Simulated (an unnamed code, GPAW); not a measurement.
## Accuracy in the optics of ZnF2 (model structure)

Settings are changed, step by step, from a base run on ZnF2 (model structure). The cell was made here by substitution or stacking, whether or not such a phase is known. The cell is first relaxed with the unnamed code.

Method: DFT, RPBE, plane-wave PAW (GPAW data sets), scalar-relativistic, RPA, optical limit, in GPAW 26.7.0.

This is a report of a sequence of runs, with most program output left out.

### 1. The structure

The cell holds 3 atoms: 1 Zn and 2 F. Cell: a = 2.781 Å, b = 2.781 Å, c = 27.809 Å, α = 90.0°, β = 90.0°, γ = 90.0°. All Cl replaced by F in a single layer of ZnCl2. Vacuum lies along c. The height across the vacuum is the one that the program set for its solve, not the one typed.

### 2. Relaxation

The structure was built or cut out here, so it is relaxed before any spectrum is computed.

This step: DFT, RPBE, plane-wave PAW, default files, scalar-relativistic, relaxation (unnamed code).

Input file input.yaml:

```yaml
crystal:
  lattice:
    - [2.78067485, 0.0, 0.0]
    - [0.0, 2.78067485, 0.0]
    - [0.0, 0.0, 18.6675]
  atoms:
    - { symbol: Zn, position: [0.0, 0.0, 0.5] }
    - { symbol: F, position: [0.5, 0.0, 0.55369536] }
    - { symbol: F, position: [0.0, 0.5, 0.44630464] }
  periodic: [true, true, false]
kpoints:
  mp_grid: { grid: [8, 8, 1] }
scf:
  occupations: { method: fermi_dirac, width: 0.05 }
hamiltonian:
  xc: rpbe
output:
  forces: true
  stress: true
  write_density: true
  write_potential: true
  elf: true
  volumetric_format: npy
relax:
  f_tol: 0.02
  max_steps: 50
  cell: {}
```

Launch:

```
$ dft run input.yaml --threads 1 --pin off --max-ram 4096MiB --backend cpu --events-out ev --progress --plain --runs-dir out
```

The job ended after 1.8 min (1 thread of Arm Neoverse V1, shared host; peak memory 0.46 GiB).

With the open boundary the program solves in a cell lengthened to 27.8 Å along the normal; volumes below are of that cell.

Step by step:

```csv
step,energy less that of the first step (eV),largest force component (eV/Å),volume (Å³)
1,0.0000,5.6670,215.03
2,-1.4344,2.7459,237.01
3,-2.0482,0.8965,259.53
4,-2.1331,0.2161,272.00
5,-2.1370,0.0762,272.28
6,-2.1386,0.0014,271.04
7*,-2.3380,0.0374,271.04
8,-2.4463,0.0107,292.19
9,-2.4647,0.0626,317.13
10,-2.4688,0.0148,314.71
11*,-2.5411,0.0027,314.71
12,-2.5492,0.0012,325.20
13,-2.5466,0.0021,332.36
14*,-2.5598,0.0008,332.36
15,-2.5590,0.0009,334.18
16*,-2.5601,0.0006,334.18
```

Relaxation steps marked * repeat the geometry before them on a plane-wave basis chosen anew for their cell, so energy and pressure can jump there.

The run keeps the 8 symmetry operations that it works with, so distortions that break them were not tested.

```csv
cell as run,before,after,change
a (Å),2.781,3.467,+24.7 %
b (Å),2.781,3.467,+24.7 %
```

The atoms that moved most (Å, along periodic axes as changes of fractional coordinates times the final cell, across vacuum about the mean position):

```csv
atom,dx,dy,dz,length
F3,0.000,0.000,0.088,0.088
F2,0.000,0.000,-0.088,0.088
```

The relaxed structure:

```xyz
3
Lattice="3.4665 0.0000 0.0000 0.0000 3.4665 0.0000 0.0000 0.0000 27.8094" Properties=species:S:1:pos:R:3
Zn    0.0000    0.0000    9.3337
F     1.7333    0.0000   10.2477
F     0.0000    1.7333    8.4198
```

The relaxation ends with a largest force component of 6.2e-4 eV/Å.

### 3. Ground state

The self-consistent density comes first; it also tells whether there is a gap, which decides the occupations and the need for a Drude term.

This step: DFT, RPBE, plane-wave PAW (GPAW data sets), scalar-relativistic, ground state (GPAW 26.7.0).

The cell differs from the one that the last finished run ended in (c 27.809 → 18.668 Å).

Input file gs.py:

```python
from ase import Atoms
from ase.dft.bandgap import bandgap
from gpaw import GPAW, PW, FermiDirac

atoms = Atoms(['Zn', 'F', 'F'],
              cell=[[3.466521108600, 0.000000000000, 0.000000000000],
                    [0.000000000000, 3.466521108600, 0.000000000000],
                    [0.000000000000, 0.000000000000, 18.667500000000]],
              scaled_positions=[[1.000000000000, 1.000000000000, 0.500000000000],
                                [0.500000000000, 0.000000000000, 0.548960222800],
                                [1.000000000000, 0.500000000000, 0.451039777200]],
              pbc=[True, True, False])
atoms.calc = GPAW(mode=PW(500), xc='RPBE', kpts={'size': (7, 7, 1), 'gamma': True},
                  occupations=FermiDirac(0.05), maxiter=150, txt='gs.txt')
print('energy (eV)', atoms.get_potential_energy())
print('Fermi level (eV)', atoms.calc.get_fermi_level())
print('valence electrons', atoms.calc.get_number_of_electrons())
print('gap (eV)', bandgap(atoms.calc, output=None)[0])
print('direct gap (eV)', bandgap(atoms.calc, direct=True, output=None)[0])
atoms.calc.write('gs.gpw')
```

Launch:

```
$ OMP_NUM_THREADS=1 python gs.py
```

This step gave:

* energy: -10.34 eV
* Fermi energy: -5.048 eV
* gap on the k-mesh: 4.460 eV
* direct gap on the mesh: 4.575 eV
* electrons: 26

There is a gap, 4.46 eV on this mesh (points off the mesh can give less), so no carriers' term is needed.

### 4. Bands for the response

The response needs many more empty bands than the density does.

This step: DFT, RPBE, plane-wave PAW (GPAW data sets), scalar-relativistic, bands at fixed density (GPAW 26.7.0).

Input file nscf.py:

```python
from ase.dft.bandgap import bandgap
from gpaw import GPAW, FermiDirac

calc = GPAW('gs.gpw').fixed_density(kpts={'size': (18, 18, 1), 'gamma': True}, nbands=57, convergence={'bands': 51},
                                    occupations=FermiDirac(0.001), txt='nscf.txt')
print('gap (eV)', bandgap(calc, output=None)[0])
print('direct gap (eV)', bandgap(calc, direct=True, output=None)[0])
print('top band over the Fermi level (eV)', min(calc.get_eigenvalues(kpt=k)[50] for k in range(len(calc.get_ibz_k_points()))) - calc.get_fermi_level())
calc.write('full.gpw', mode='all')
```

Launch:

```
$ OMP_NUM_THREADS=1 python nscf.py
```

Numbers from this step:

| Quantity | Value |
| --- | --- |
| gap on the k-mesh | 4.462 eV |

### 5. Dielectric function, RPA

Transitions between filled and empty bands, summed over the zone, give the optical response, so mesh, band count and broadening shape it.

The induced potential is part of this response.

This step: DFT, RPBE, plane-wave PAW (GPAW data sets), scalar-relativistic, RPA, optical limit (GPAW 26.7.0).

Input file df.py:

```python
from gpaw.response.df import DielectricFunction

df = DielectricFunction('full.gpw', frequencies={'type': 'nonlinear', 'domega0': 0.03, 'omega2': 8},
                        ecut=50,
                        eta=0.05,
                        nbands=51,
                        truncation='2D',
                        txt='df.txt')
for direction in ['x', 'z']:
    df.get_polarizability(xc='RPA', direction=direction, filename=f'df_{direction}.csv')
```

Launch:

```
$ OMP_NUM_THREADS=1 python df.py
```

This step gave:

```
static polarisability along x : 0.3457 Å
```

The absorbance of the free sheet, E ∥ x has structure finer than the step of the table below, so its rows give means over 0.5 eV, whole bins alone (the curve runs from 0 to 15.0 eV). Peaks (eV: height): 7.50: 1.84, 7.79: 2.22, 9.09: 2.53, 10.31: 2.56, 11.03: 3.90, 14.40: 3.82, 14.87: 4.04.

Sum at mesh points, not converged in k; values under the direct gap are tails of Lorentzian lines. Table of absorbance of the free sheet, E ∥ x by photon energy; means over each step:

```csv
photon energy (eV),"absorbance of the free sheet, E ∥ x (%)"
1.0,3.4e-4
1.5,8.1e-4
2.0,0.00159
2.5,0.00290
3.0,0.00521
3.5,0.0100
4.0,0.0246
4.5,0.355
5.0,1.26
5.5,1.15
6.0,1.05
6.5,1.06
7.0,1.12
7.5,1.40
8.0,1.64
8.5,1.45
9.0,2.32
9.5,2.22
10.0,2.07
10.5,2.41
11.0,3.40
11.5,3.21
12.0,2.80
12.5,2.87
13.0,2.89
13.5,2.70
14.0,2.87
14.5,3.48
```

### 6. Coarser mesh, 12×12×1

A change of the response mesh tests the sum over the zone.

This step: DFT, RPBE, plane-wave PAW (GPAW data sets), scalar-relativistic, bands at fixed density (GPAW 26.7.0).

Edit nscf.py of step 4 so:

```diff
@@ -3,3 +3,3 @@
 
-calc = GPAW('gs.gpw').fixed_density(kpts={'size': (18, 18, 1), 'gamma': True}, nbands=57, convergence={'bands': 51},
+calc = GPAW('gs.gpw').fixed_density(kpts={'size': (12, 12, 1), 'gamma': True}, nbands=57, convergence={'bands': 51},
                                     occupations=FermiDirac(0.001), txt='nscf.txt')
```

Launch:

```
$ OMP_NUM_THREADS=1 python nscf.py
```

This step gave:

| Property | Result |
| --- | --- |
| gap on the k-mesh | 4.466 eV |

### 7. Dielectric function on the coarser mesh, 12×12×1

This step: DFT, RPBE, plane-wave PAW (GPAW data sets), scalar-relativistic, RPA, optical limit (GPAW 26.7.0).

Edit df.py of step 5 so:

```diff
@@ -8,3 +8,3 @@
                         txt='df.txt')
-for direction in ['x', 'z']:
+for direction in ['x']:
     df.get_polarizability(xc='RPA', direction=direction, filename=f'df_{direction}.csv')
```

Launch:

```
$ OMP_NUM_THREADS=1 python df.py
```

This step gave:

```
static polarisability along x : 0.3456 Å
```

The sum runs over mesh points 0.15 Å⁻¹ apart with no interpolation, so peaks are partly noise of the mesh and static values carry its error.

The absorbance of the free sheet has structure finer than the step of the table below, so its rows give means over 0.5 eV, whole bins alone (the curve runs from 0 to 15.0 eV). Peaks (eV: height): base run 7.50: 1.84, 7.79: 2.22, 9.09: 2.53, 10.31: 2.56, 11.03: 3.90, 14.40: 3.82, 14.87: 4.04; dielectric function on the coarser mesh, 12×12×1 7.79: 2.75, 9.02: 2.72, 9.62: 2.54, 11.10: 3.73, 12.34: 3.40, 13.08: 3.29, 13.60: 3.15.

The runs together. The absorbance of the free sheet by photon energy; means over each step:

```csv
photon energy (eV),base run (%),"dielectric function on the coarser mesh, 12×12×1 (%)"
1.0,3.4e-4,3.4e-4
1.5,8.1e-4,8.1e-4
2.0,0.00159,0.00159
2.5,0.00290,0.00290
3.0,0.00521,0.00521
3.5,0.0100,0.0100
4.0,0.0246,0.0246
4.5,0.355,0.354
5.0,1.26,1.26
5.5,1.15,1.09
6.0,1.05,1.10
6.5,1.06,1.14
7.0,1.12,1.03
7.5,1.40,1.39
8.0,1.64,1.59
8.5,1.45,1.54
9.0,2.32,2.32
9.5,2.22,2.21
10.0,2.07,2.07
10.5,2.41,2.40
11.0,3.40,3.41
11.5,3.21,3.20
12.0,2.80,2.80
12.5,2.87,2.84
13.0,2.89,2.91
13.5,2.70,2.75
14.0,2.87,2.88
14.5,3.48,3.41
```

The static polarisability stays at 0.346 Å.

### 8. Results

- static polarisability along x: 0.346 Å

**Reading.** The static polarisability changes by under 1 % in “dielectric function on the coarser mesh, 12×12×1”. On the mesh the gap is 4.46 eV and the least direct gap 4.57 eV, so on this mesh the band edges lie at different points. Excitons and phonon-assisted transitions are missing; RPBE gaps are as a rule too small, which pulls the onset down and the polarisability up. GPAW gives the polarisability directly, with the Coulomb interaction cut off across the sheet. In this version of GPAW the matrix elements of the optical limit are incomplete, which can lower ε − 1 by up to a tenth where first-row anions or d states rule, and shift it by more in d metals. In the base run the sum runs over mesh points 0.10 Å⁻¹ apart with no interpolation, so peaks are partly noise of the mesh and static values carry its error.

[Machine, clock and banner lines and Python warnings are left out of the logs.]

[Logs are printed without paths, hosts, clocks, repeated set-up lines and the standing remarks that a program may print on its own settings, such as how far it seeks lower states.]

[Hosts, paths, dates, database ids (printed as entryN), source tags and the programs' standing remarks are cut or masked in the printed files.]
